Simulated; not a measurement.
## Te (P3_121, 3 atoms in the cell): pressure against volume, fitted and tested on a withheld row

The database entry behind the starting cell differs from later determinations by our own check (inner coordinate of an old entry), so it need not match the best structure at ambient conditions.

System: Te (P3_121, 3 atoms in the cell), 3 Te in the cell. From the study “Phonons of Te (P3_121, 3 atoms in the cell) against volume”.

Method: DFT PBEsol, scalar-relativistic, plane waves, PAW; PAW set soft_1. Settings shared by all rows: cutoff 420 eV. Spin-orbit coupling is left out, which can matter for the heavy elements here. The PAW files were made for PBE; the program adapts parts of them to the functional of the run, but their partial waves stay those of PBE, an approximation that was not tested in this session. Only the zone centre was solved, so an instability at another wavevector cannot show here.

Each row is one cell with its response, relaxed at fixed volume as far as symmetry leaves anything free; energies are extrapolated to zero smearing, and E0 is that at rest; shape and atoms are relaxed in each cell where symmetry leaves them free; all runs use 12×12×8 k points and Methfessel-Paxton smearing of 0.2 eV.

Computed values, one withheld:

| volume (Å³/atom) | pressure (GPa) |
| --- | --- |
| 28.844 | 4.940 |
| 29.485 | 3.684 |
| 30.126 | 2.550 |
| 30.767 | 1.563 |
| 31.408 | 0.717 |
| 31.728 | 0.344 |
| 32.049 | 0.001 |
| 32.69 | ? |
| 33.331 | -1.091 |
| 33.972 | -1.492 |

Q: Choose a law, fit it, and give the withheld pressure (volume = 32.69 Å³/atom).

**Law.** The bulk modulus is B = −dP/d ln V, and it changes with volume, so the pressure is fitted as a parabola in u = ln(V/31.728). In symbols, P = c0 + c1 u + c2 u², with pressure in GPa.

**Fit.** Least squares on 9 rows gives c0 = 0.34495, c1 = -35.7686 and c2 = 131.217.

| volume (Å³/atom) | u | computed | fit | computed − fit |
| --- | --- | --- | --- | --- |
| 28.844 | -0.095298 | 4.940 | 4.9453 | -0.0053 |
| 29.485 | -0.073318 | 3.684 | 3.6728 | 0.0112 |
| 30.126 | -0.051811 | 2.550 | 2.5504 | -0.0004 |
| 30.767 | -0.030757 | 1.563 | 1.5692 | -0.0062 |
| 31.408 | -0.010137 | 0.717 | 0.7210 | -0.0040 |
| 31.728 | 0 | 0.344 | 0.3449 | -0.0010 |
| 32.049 | 0.010066 | 0.001 | -0.0018 | 0.0028 |
| 33.331 | 0.049288 | -1.091 | -1.0993 | 0.0083 |
| 33.972 | 0.068337 | -1.492 | -1.4866 | -0.0054 |

At V = 31.728, where u = 0, the slope gives B = −dP/d ln V = 35.8 GPa. The fit crosses zero pressure at u = 0.01, V = 32.05 Å³/atom.

**Prediction.** At volume = 32.69 Å³/atom, u = 0.02987, so the law predicts -0.6064 GPa. The computed value is -0.597 GPa, 0.0094 above the prediction. The row lies between fitted rows, so this is an interpolation. The miss is 1.6 times the rms residual of the fit, 0.0059.

Measured cost of this study's runs, whether or not they are used above (PBEsol, Te, 3 atoms, cutoff 420 eV), all on 4 threads of Arm Neoverse N1, shared host:

| run | k-mesh | runs | wall time |
| --- | --- | --- | --- |
| cell relaxation | 9×9×6 | 1 | 46 s |
| cell relaxation | 12×12×8 | 11 | 37 to 93 s each |
| DFPT phonons | 12×12×8 | 10 | 2.4 to 2.9 min each |

[Hosts, paths, dates, database ids (printed as entryN), source tags and the programs' standing remarks are cut or masked in the printed files.]
